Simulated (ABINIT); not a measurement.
Two runs on WS2 (Tungstenite).

```
W S
1.0
     1.57900    0.91164    6.16333
    -1.57900    0.91164    6.16333
     0.00000   -1.82327    6.16333
W S
1 2
Direct
  0.00000 0.00000 0.00000
  0.24970 0.24970 0.24970
  0.41900 0.41900 0.41900
```

The cell and positions come from the Crystallography Open Database and are kept as given unless a step says otherwise. Spin-orbit coupling is left out unless a run names it.

The first (ABINIT, G0W0 on PBEsol, norm-conserving files, 4×4×4 mesh, 91 bands, screening to 93.9 eV, Godby-Needs plasmon pole) moved the gap on the mesh from 1.32 eV to 1.84 eV.

Q: What gap does the second give (ABINIT, G0W0 on PBEsol, norm-conserving files, 4×4×4 mesh, 304 bands, screening to 225.3 eV, Godby-Needs plasmon pole)?

1.89 eV, that is +0.04 eV from the first. More bands and a higher cutoff deepen the correlation part, unequally for the two edges.

A denser mesh or path gives a starting gap of 0.97 eV: the GW mesh misses a band edge, so its gaps are not the fundamental one.

The many-body steps are scalar-relativistic: spin-orbit coupling is not in them.

Measured cost of this study's runs, whether or not they are used above (ABINIT, PBEsol, WS2, 3 atoms, cutoff 31 Ha), all on 4 MPI ranks of Arm Neoverse V2, shared host:

| run | k-mesh | bands | screening cutoff | frequencies | wall time |
| --- | --- | --- | --- | --- | --- |
| SCF | 8×8×8 | – | – | – | 65 s |
| states at fixed density | 4×4×4 | 649 | – | – | 96 s |
| screening | 4×4×4 | 91 | 3.5 Ha | plasmon pole | 2.3 min |
| G0W0 self-energy | 4×4×4 | 91 | 3.5 Ha | plasmon pole | 22 s |
| screening | 4×4×4 | 304 | 8.3 Ha | plasmon pole | 11 min |
| G0W0 self-energy | 4×4×4 | 304 | 8.3 Ha | plasmon pole | 4.1 min |

Each time is that of one step. Some steps read the files of earlier runs, which need not all be listed here.

[Paths, hosts, dates, memory and timing lines, banners, echoed tables and standing remarks are left out of the program output.]

[Logs are printed without paths, hosts, clocks, repeated set-up lines and the standing remarks that a program may print on its own settings, such as how far it seeks lower states.]

[Runs of the session that timed out or met a known fault of the program may be left out.]

[Hosts, paths, dates, database ids (printed as entryN), source tags and the programs' standing remarks are cut or masked in the printed files.]

[G0W0 gaps are taken among the corrected bands and points alone; a level outside them can change the order at an edge.]

[Where the unnamed code stands beside ABINIT at settings called matched, ABINIT's density can come from a denser mesh and the files from another edition; pairs whose starting gaps differed by over 0.03 eV were left out, so agreement reads better than it is.]
